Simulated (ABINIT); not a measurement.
**Beyond one shot: Rb2Te (Fm-3m)**

How far does self-consistency move the gap of Rb2Te (Fm-3m)?

Program: ABINIT 10.8.3. Level of theory: LDA and many-body steps on it, plane waves. Results are calculated unless marked as measured.

This is a report of a sequence of runs, with most program output left out.

### Step 1. The structure

The structure is cubic, space group Fm-3m (No. 225). The conventional cell has a = 8.562 Å, b = 8.562 Å, c = 8.562 Å, α = 90.00°, β = 90.00°, γ = 90.00°. Nearest to Rb lie 4 Te at 3.71 Å. Te has 8 Rb at 3.71 Å nearest. Farther neighbours and most contacts between anions are not listed.

Coordinates:

```cif
data_structure
_symmetry_space_group_name_H-M 'Fm-3m'
_symmetry_Int_Tables_number 225
_cell_length_a 8.5622
_cell_length_b 8.5622
_cell_length_c 8.5622
_cell_angle_alpha 90.000
_cell_angle_beta 90.000
_cell_angle_gamma 90.000
_cell_volume 627.71
loop_
_atom_site_label
_atom_site_type_symbol
_atom_site_symmetry_multiplicity
_atom_site_Wyckoff_symbol
_atom_site_fract_x
_atom_site_fract_y
_atom_site_fract_z
_atom_site_occupancy
Rb1 Rb 8 c 0.25000 0.75000 0.75000 1
Te1 Te 4 a 0.00000 0.00000 0.00000 1
```

The cell and positions are those that the Materials Project relaxed with its own functionals (PBE, PBE+U or r2SCAN), kept fixed. Spin-orbit coupling is left out unless a step names it.

### Step 2. Empty states on the mesh, 2×2×2 mesh, 182 bands

This step: ABINIT 10.8.3; DFT, LDA, plane waves, norm-conserving pseudopotentials.

The sums over transitions need many empty states on a uniform mesh; this step solves for them.

run.abi reads:

```
acell 3*1.0 Angstrom
rprim 
  0.000000000000 4.281104429000 4.281104429000
  4.281104429000 0.000000000000 4.281104429000
  4.281104429000 4.281104429000 -0.000000000000
ntypat 2
znucl 37 52
natom 3
typat 1 1 2
xred 
  0.250000000000 0.250000000000 0.250000000000
  0.750000000000 0.750000000000 0.750000000000
  0.000000000000 0.000000000000 0.000000000000
pp_dirpath "pseudos"
pseudos "Rb.upf, Te.upf"
ecut 39
ngkpt 2 2 2
nshiftk 1
shiftk 0 0 0
kptopt 1
chksymbreak 0
iscf -2
irdden 1
istwfk *1
nband 182
nbdbuf 16
tolwfr 1e-09
nstep 60
prtvol 0
indata_prefix "in"
outdata_prefix "out"
tmpdata_prefix "tmp"
```

Started as:

```
OMP_NUM_THREADS=1 mpirun -n 8 abinit run.abi > log
```

Elapsed: 3 min, on 8 MPI ranks of Arm Neoverse N1, shared host; peak memory 0.84 GiB.

Numbers from this step:

```yaml
gap: 1.648 eV
k_of_the_valence_top: 0.5, 0.5, 0
k_of_the_conduction_bottom: 0, 0, 0
least_direct_gap: 1.851 eV
k_points_computed: 3
lowest_point_of_the_top_converged_band_above_the_valence_top: 50.7098 eV
```

On this mesh the gap is 1.648 eV.

The density comes from a self-consistent run that is not shown.

### Step 3. Screening, 2×2×2 mesh, 166 bands, screening to 106.1 eV

The RPA dielectric matrix is built and inverted for each q.

This step: RPA screening on LDA, plane waves, norm-conserving pseudopotentials.

Changes to run.abi since step 2:

```diff
@@ -21,10 +21,11 @@
 chksymbreak 0
-iscf -2
-irdden 1
 istwfk *1
-nband 182
-nbdbuf 16
-tolwfr 1e-09
-nstep 60
-prtvol 0
+occopt 1
+irdwfk 1
+optdriver 3
+nband 166
+ecuteps 3.9
+inclvkb 2
+awtr 1
+symchi 1
 indata_prefix "in"
```

Run time: 38 s. Hardware: 8 MPI ranks; peak memory 2.8 GiB.

This step gave:

* ε∞ with local fields, on this mesh, along the program's q direction: 4.568
* the same without local fields: 5.720
* plasma frequency: 19.21 eV
* plane waves in the screening matrix: 387

Local fields lower ε∞ by 20 %. On a Γ-centred mesh this coarse the value itself is usually too large, while a short band sum pulls it down.

### Step 4. G0W0

The self-energy is evaluated for the states that the input lists, and the levels follow from it, in one-shot runs by the linearised quasiparticle equation.

This step: G0W0 on LDA, plane waves, norm-conserving pseudopotentials.

Changes to run.abi since step 3:

```diff
@@ -24,8 +24,17 @@
 irdwfk 1
-optdriver 3
+optdriver 4
 nband 166
+gwcalctyp 0
+ecutsigx 39
+symsigma 1
+nkptgw 2
+kptgw 
+  0.5000000000 0.5000000000 0.0000000000
+  0.0000000000 0.0000000000 0.0000000000
+bdgw 
+  20 23
+  19 24
 ecuteps 3.9
-inclvkb 2
-awtr 1
-symchi 1
+irdscr 1
+ppmodel 1
 indata_prefix "in"
```

Wall time 21 s (8 MPI ranks); peak memory 2.5 GiB.

Numbers from this step:

```
G0W0 gap on the points computed              : 2.914 eV
starting gap on the mesh                     : 1.648 eV
k of the valence top                         : 0.5, 0.5, 0
k of the conduction bottom                   : 0, 0, 0
Z at the valence top                         : 0.79
Z at the conduction bottom                   : 0.832
least direct G0W0 gap on the computed points : 3.117 eV
```

The gap on the mesh goes from 1.65 eV to 2.91 eV, a correction of +1.27 eV.

### Step 5. evGW0, cycle 1

This step: evGW0 on LDA, plane waves, norm-conserving pseudopotentials.

Changes to run.abi since step 4:

```diff
@@ -26,12 +26,14 @@
 nband 166
-gwcalctyp 0
+gwcalctyp 10
 ecutsigx 39
 symsigma 1
-nkptgw 2
+nkptgw 3
 kptgw 
+  0.0000000000 0.0000000000 0.0000000000
+  0.5000000000 0.0000000000 0.0000000000
   0.5000000000 0.5000000000 0.0000000000
-  0.0000000000 0.0000000000 0.0000000000
 bdgw 
-  20 23
-  19 24
+  12 27
+  12 27
+  12 27
 ecuteps 3.9
```

Elapsed: 72 s, on 8 MPI ranks; peak memory 5.4 GiB.

This step gave:

```yaml
quasiparticle_gap_on_the_points_computed: 3.203 eV
gap_of_the_density_functional_on_the_mesh: 1.648 eV
k_of_the_valence_top: 0.5, 0.5, 0
k_of_the_conduction_bottom: 0, 0, 0
z_at_the_valence_top: 0.79
z_at_the_conduction_bottom: 0.832
least_direct_quasiparticle_gap_on_the_computed_points: 3.405 eV
```

Against G0W0 in ABINIT (2×2×2 mesh, 166 bands, screening to 106.1 eV, Godby-Needs plasmon pole), the gap moves by +0.289 eV. This first cycle still uses the starting levels; it takes the full correction, at all points of the mesh, and its linearised value is 2.914 eV.

### Step 6. evGW0, cycle 2

The corrected levels of the last cycle go back in.

Changes to run.abi since step 5:

```diff
@@ -41,2 +41,3 @@
 ppmodel 1
+irdqps 1
 indata_prefix "in"
```

It took 66 s on 8 MPI ranks; peak memory 5.4 GiB.

Numbers from this step:

| Quantity | Value |
| --- | --- |
| quasiparticle gap on the points computed | 3.088 eV |
| gap of the density functional on the mesh | 1.648 eV |
| k of the valence top | 0.5, 0.5, 0 |
| k of the conduction bottom | 0, 0, 0 |
| least direct quasiparticle gap on the computed points | 3.292 eV |

Against the cycle before, the gap moves by −0.115 eV.

### Step 7. evGW0, cycle 3

run.abi is that of step 6.

Wall time 67 s (8 MPI ranks); peak memory 5.4 GiB; 8.9 min of CPU time.

Numbers from this step:

* quasiparticle gap on the points computed: 3.101 eV
* gap of the density functional on the mesh: 1.648 eV
* k of the valence top: 0.5, 0.5, 0
* k of the conduction bottom: 0, 0, 0
* least direct quasiparticle gap on the computed points: 3.305 eV

Against the cycle before, the gap moves by +0.013 eV.

### Step 8. evGW0, cycle 4

run.abi is that of step 7.

The job ended after 67 s (8 MPI ranks; peak memory 5.4 GiB; 8.9 min of CPU time).

This step gave:

```
quasiparticle gap on the points computed              : 3.096 eV
gap of the density functional on the mesh             : 1.648 eV
k of the valence top                                  : 0.5, 0.5, 0
k of the conduction bottom                            : 0, 0, 0
least direct quasiparticle gap on the computed points : 3.300 eV
```

Against the cycle before, the gap moves by −0.005 eV.

### Step 9. Screening, 2×2×2 mesh, 166 bands, screening to 106.1 eV

This step: RPA screening on LDA, plane waves, norm-conserving pseudopotentials.

Changes to run.abi since step 8:

```diff
@@ -24,20 +24,13 @@
 irdwfk 1
-optdriver 4
+optdriver 3
 nband 166
+ecuteps 3.9
+inclvkb 2
+awtr 1
+symchi 1
 gwcalctyp 10
-ecutsigx 39
-symsigma 1
-nkptgw 3
-kptgw 
-  0.0000000000 0.0000000000 0.0000000000
-  0.5000000000 0.0000000000 0.0000000000
-  0.5000000000 0.5000000000 0.0000000000
-bdgw 
-  12 27
-  12 27
-  12 27
-ecuteps 3.9
-irdscr 1
-ppmodel 1
-irdqps 1
+mbpt_sciss 1.435 eV
+nqptdm 1
+qptdm 
+  0 0 0
 indata_prefix "in"
```

Elapsed: 20 s, on 8 MPI ranks; peak memory 2.8 GiB.

Numbers from this step:

* ε∞ with local fields, on this mesh, along the program's q direction: 3.589
* the same without local fields: 4.341
* plasma frequency: 19.21 eV
* plane waves in the screening matrix: 387

This screening uses the functional's bands under a rigid shift, the mean opening of the cycle before.

### Step 10. Screening, 2×2×2 mesh, 166 bands, screening to 106.1 eV

This step: RPA screening on LDA from quasiparticle energies, plane waves, norm-conserving pseudopotentials.

Changes to run.abi since step 9:

```diff
@@ -30,7 +30,8 @@
 symchi 1
+irdqps 1
 gwcalctyp 10
-mbpt_sciss 1.435 eV
-nqptdm 1
+nqptdm 2
 qptdm 
-  0 0 0
+  0.5000000000 0.0000000000 0.0000000000
+  0.5000000000 0.5000000000 0.0000000000
 indata_prefix "in"
```

mrgscr.stdin reads:

```
2
merged
q0_SCR
out_SCR
1
```

Started as:

```
OMP_NUM_THREADS=1 mpirun -n 8 abinit run.abi > log; mrgscr < mrgscr.stdin
```

Run time: 17 s. Hardware: 8 MPI ranks; peak memory 2.5 GiB; 2.2 min of CPU time.

Numbers from this step:

```
plasma frequency                    : 19.21 eV
plane waves in the screening matrix : 387
```

This screening reads the quasiparticle levels of the cycle before.

### Step 11. evGW, cycle 1

This step: evGW on LDA, plane waves, norm-conserving pseudopotentials.

Changes to run.abi since step 10:

```diff
@@ -24,14 +24,20 @@
 irdwfk 1
-optdriver 3
+optdriver 4
 nband 166
-ecuteps 3.9
-inclvkb 2
-awtr 1
-symchi 1
-irdqps 1
 gwcalctyp 10
-nqptdm 2
-qptdm 
+ecutsigx 39
+symsigma 1
+nkptgw 3
+kptgw 
+  0.0000000000 0.0000000000 0.0000000000
   0.5000000000 0.0000000000 0.0000000000
   0.5000000000 0.5000000000 0.0000000000
+bdgw 
+  12 27
+  12 27
+  12 27
+ecuteps 3.9
+irdscr 1
+ppmodel 1
+irdqps 1
 indata_prefix "in"
```

Started as:

```
OMP_NUM_THREADS=1 mpirun -n 8 abinit run.abi > log
```

It took 66 s on 8 MPI ranks; peak memory 5.4 GiB; 8.8 min of CPU time.

Numbers from this step:

- quasiparticle gap on the points computed: 3.434 eV
- gap of the density functional on the mesh: 1.648 eV
- k of the valence top: 0.5, 0.5, 0
- k of the conduction bottom: 0, 0, 0
- least direct quasiparticle gap on the computed points: 3.637 eV

Against G0W0 in ABINIT (2×2×2 mesh, 166 bands, screening to 106.1 eV, Godby-Needs plasmon pole), the gap moves by +0.520 eV.

### Step 12. Screening, 2×2×2 mesh, 166 bands, screening to 106.1 eV

This step: RPA screening on LDA, plane waves, norm-conserving pseudopotentials.

Changes to run.abi since step 11:

```diff
@@ -24,20 +24,13 @@
 irdwfk 1
-optdriver 4
+optdriver 3
 nband 166
+ecuteps 3.9
+inclvkb 2
+awtr 1
+symchi 1
 gwcalctyp 10
-ecutsigx 39
-symsigma 1
-nkptgw 3
-kptgw 
-  0.0000000000 0.0000000000 0.0000000000
-  0.5000000000 0.0000000000 0.0000000000
-  0.5000000000 0.5000000000 0.0000000000
-bdgw 
-  12 27
-  12 27
-  12 27
-ecuteps 3.9
-irdscr 1
-ppmodel 1
-irdqps 1
+mbpt_sciss 1.783 eV
+nqptdm 1
+qptdm 
+  0 0 0
 indata_prefix "in"
```

Wall time 20 s (8 MPI ranks); peak memory 2.8 GiB.

This step gave:

| Item | Value |
| --- | --- |
| ε∞ with local fields, on this mesh, along the program's q direction | 3.442 |
| the same without local fields | 4.136 |
| plasma frequency | 19.21 eV |
| plane waves in the screening matrix | 387 |

This screening uses the functional's bands under a rigid shift, the mean opening of the cycle before.

### Step 13. Screening, 2×2×2 mesh, 166 bands, screening to 106.1 eV

This step: RPA screening on LDA from quasiparticle energies, plane waves, norm-conserving pseudopotentials.

Changes to run.abi since step 12:

```diff
@@ -30,7 +30,8 @@
 symchi 1
+irdqps 1
 gwcalctyp 10
-mbpt_sciss 1.783 eV
-nqptdm 1
+nqptdm 2
 qptdm 
-  0 0 0
+  0.5000000000 0.0000000000 0.0000000000
+  0.5000000000 0.5000000000 0.0000000000
 indata_prefix "in"
```

mrgscr.stdin is that of step 10.

Started as:

```
OMP_NUM_THREADS=1 mpirun -n 8 abinit run.abi > log; mrgscr < mrgscr.stdin
```

The job ended after 17 s (8 MPI ranks; peak memory 2.5 GiB).

This step gave:

```
plasma frequency                    : 19.21 eV
plane waves in the screening matrix : 387
```

This screening reads the quasiparticle levels of the cycle before.

### Step 14. evGW, cycle 2

This step: evGW on LDA, plane waves, norm-conserving pseudopotentials.

Changes to run.abi since step 13:

```diff
@@ -24,14 +24,20 @@
 irdwfk 1
-optdriver 3
+optdriver 4
 nband 166
-ecuteps 3.9
-inclvkb 2
-awtr 1
-symchi 1
-irdqps 1
 gwcalctyp 10
-nqptdm 2
-qptdm 
+ecutsigx 39
+symsigma 1
+nkptgw 3
+kptgw 
+  0.0000000000 0.0000000000 0.0000000000
   0.5000000000 0.0000000000 0.0000000000
   0.5000000000 0.5000000000 0.0000000000
+bdgw 
+  12 27
+  12 27
+  12 27
+ecuteps 3.9
+irdscr 1
+ppmodel 1
+irdqps 1
 indata_prefix "in"
```

Started as:

```
OMP_NUM_THREADS=1 mpirun -n 8 abinit run.abi > log
```

The job ended after 67 s (8 MPI ranks; peak memory 5.4 GiB; 8.9 min of CPU time).

Numbers from this step:

- quasiparticle gap on the points computed: 3.481 eV
- gap of the density functional on the mesh: 1.648 eV
- k of the valence top: 0.5, 0.5, 0
- k of the conduction bottom: 0, 0, 0
- least direct quasiparticle gap on the computed points: 3.684 eV

Against the cycle before, the gap moves by +0.047 eV.

### Step 15. Screening, 2×2×2 mesh, 166 bands, screening to 106.1 eV

This step: RPA screening on LDA, plane waves, norm-conserving pseudopotentials.

Changes to run.abi since step 14:

```diff
@@ -24,20 +24,13 @@
 irdwfk 1
-optdriver 4
+optdriver 3
 nband 166
+ecuteps 3.9
+inclvkb 2
+awtr 1
+symchi 1
 gwcalctyp 10
-ecutsigx 39
-symsigma 1
-nkptgw 3
-kptgw 
-  0.0000000000 0.0000000000 0.0000000000
-  0.5000000000 0.0000000000 0.0000000000
-  0.5000000000 0.5000000000 0.0000000000
-bdgw 
-  12 27
-  12 27
-  12 27
-ecuteps 3.9
-irdscr 1
-ppmodel 1
-irdqps 1
+mbpt_sciss 1.831 eV
+nqptdm 1
+qptdm 
+  0 0 0
 indata_prefix "in"
```

Wall time 20 s (8 MPI ranks); peak memory 2.8 GiB.

Numbers from this step:

- ε∞ with local fields, on this mesh, along the program's q direction: 3.424
- the same without local fields: 4.110
- plasma frequency: 19.21 eV
- plane waves in the screening matrix: 387

This screening uses the functional's bands under a rigid shift, the mean opening of the cycle before.

### Step 16. Screening, 2×2×2 mesh, 166 bands, screening to 106.1 eV

This step: RPA screening on LDA from quasiparticle energies, plane waves, norm-conserving pseudopotentials.

Changes to run.abi since step 15:

```diff
@@ -30,7 +30,8 @@
 symchi 1
+irdqps 1
 gwcalctyp 10
-mbpt_sciss 1.831 eV
-nqptdm 1
+nqptdm 2
 qptdm 
-  0 0 0
+  0.5000000000 0.0000000000 0.0000000000
+  0.5000000000 0.5000000000 0.0000000000
 indata_prefix "in"
```

mrgscr.stdin is that of step 13.

Started as:

```
OMP_NUM_THREADS=1 mpirun -n 8 abinit run.abi > log; mrgscr < mrgscr.stdin
```

Run time: 17 s. Hardware: 8 MPI ranks; peak memory 2.5 GiB; 2.2 min of CPU time.

This step gave:

* plasma frequency: 19.21 eV
* plane waves in the screening matrix: 387

This screening reads the quasiparticle levels of the cycle before.

### Step 17. evGW, cycle 3

This step: evGW on LDA, plane waves, norm-conserving pseudopotentials.

Changes to run.abi since step 16:

```diff
@@ -24,14 +24,20 @@
 irdwfk 1
-optdriver 3
+optdriver 4
 nband 166
-ecuteps 3.9
-inclvkb 2
-awtr 1
-symchi 1
-irdqps 1
 gwcalctyp 10
-nqptdm 2
-qptdm 
+ecutsigx 39
+symsigma 1
+nkptgw 3
+kptgw 
+  0.0000000000 0.0000000000 0.0000000000
   0.5000000000 0.0000000000 0.0000000000
   0.5000000000 0.5000000000 0.0000000000
+bdgw 
+  12 27
+  12 27
+  12 27
+ecuteps 3.9
+irdscr 1
+ppmodel 1
+irdqps 1
 indata_prefix "in"
```

Started as:

```
OMP_NUM_THREADS=1 mpirun -n 8 abinit run.abi > log
```

The job ended after 66 s (8 MPI ranks; peak memory 5.4 GiB).

Numbers from this step:

```yaml
quasiparticle_gap_on_the_points_computed: 3.486 eV
gap_of_the_density_functional_on_the_mesh: 1.648 eV
k_of_the_valence_top: 0.5, 0.5, 0
k_of_the_conduction_bottom: 0, 0, 0
least_direct_quasiparticle_gap_on_the_computed_points: 3.689 eV
```

Against the cycle before, the gap moves by +0.005 eV.

### Step 18. Side by side

Times are wall times on 8 MPI ranks of Arm Neoverse N1, shared host. The host was busy with other work, so they are no guide to cost. A run's time includes the screening step that it read.

```csv
run,mesh,bands,screening cutoff (eV),DFT gap (eV),gap on the mesh (eV),direct (eV),ε∞ used,time
G0W0,2×2×2,166,106.1,1.648,2.914,3.117,4.57,59 s
"evGW0, cycle 1",2×2×2,166,106.1,1.648,3.203,3.405,4.57,1.8 min
"evGW0, cycle 2",2×2×2,166,106.1,1.648,3.088,3.292,4.57,1.7 min
"evGW0, cycle 3",2×2×2,166,106.1,1.648,3.101,3.305,4.57,1.8 min
"evGW0, cycle 4",2×2×2,166,106.1,1.648,3.096,3.300,4.57,1.8 min
"evGW, cycle 1",2×2×2,166,106.1,1.648,3.434,3.637,3.59,1.7 min
"evGW, cycle 2",2×2×2,166,106.1,1.648,3.481,3.684,3.44,1.7 min
"evGW, cycle 3",2×2×2,166,106.1,1.648,3.486,3.689,3.42,1.7 min
```

### Step 19. Summary of results

| Item | Value |
| --- | --- |
| G0W0 | 2.914 eV |
| evGW0, cycle 1 | 3.203 eV |
| evGW0, cycle 2 | 3.088 eV |
| evGW0, cycle 3 | 3.101 eV |
| evGW0, cycle 4 | 3.096 eV |
| evGW, cycle 1 | 3.434 eV |
| evGW, cycle 2 | 3.481 eV |
| evGW, cycle 3 | 3.486 eV |
| known limits | not at the basis limit; no spin-orbit coupling; coarse k mesh |

Only the bands that the input lists are updated; the others, empty or deep, keep the functional's energies or take a rigid shift. The evGW loop starts from the last levels of evGW0, so its cycles and time come on top of those. evGW0 ends at 3.10 eV, +0.18 eV from G0W0, after 4 cycles that took 4.5 min beside the first screening; the last moved the gap by 0.005 eV. evGW ends at 3.49 eV, +0.57 eV from G0W0, after 3 cycles that took 5.2 min beside the first screening; the last moved the gap by 0.005 eV. The first cycle of evGW0 takes the full correction, without the factor Z, so it overshoots the one-shot value. Bands and cutoff are finite, so the gap is not at the basis limit. The miss can reach some tenths of an eV and take either sign; the mesh is an error of its own. In the G0W0 runs levels were corrected at 2 k points alone, so a gap called «on the mesh» is the least over those, and an edge elsewhere would be missed. The 2×2×2 mesh is coarse for this cell, which bears on the long-range parts of exchange and screening. In the updated screening the q = 0 part is built from Kohn-Sham bands under a rigid shift, the other q from the quasiparticle levels. The many-body steps are scalar-relativistic: spin-orbit coupling is not in them.

[Paths, hosts, dates, memory and timing lines, banners, echoed tables and standing remarks are left out of the program output.]

[Logs are printed without paths, hosts, clocks, repeated set-up lines and the standing remarks that a program may print on its own settings, such as how far it seeks lower states.]

[Runs of the session that timed out or met a known fault of the program may be left out.]

[Hosts, paths, dates, database ids (printed as entryN), source tags and the programs' standing remarks are cut or masked in the printed files.]

[G0W0 gaps are taken among the corrected bands and points alone; a level outside them can change the order at an edge.]

[Where the unnamed code stands beside ABINIT at settings called matched, ABINIT's density can come from a denser mesh and the files from another edition; pairs whose starting gaps differed by over 0.03 eV were left out, so agreement reads better than it is.]
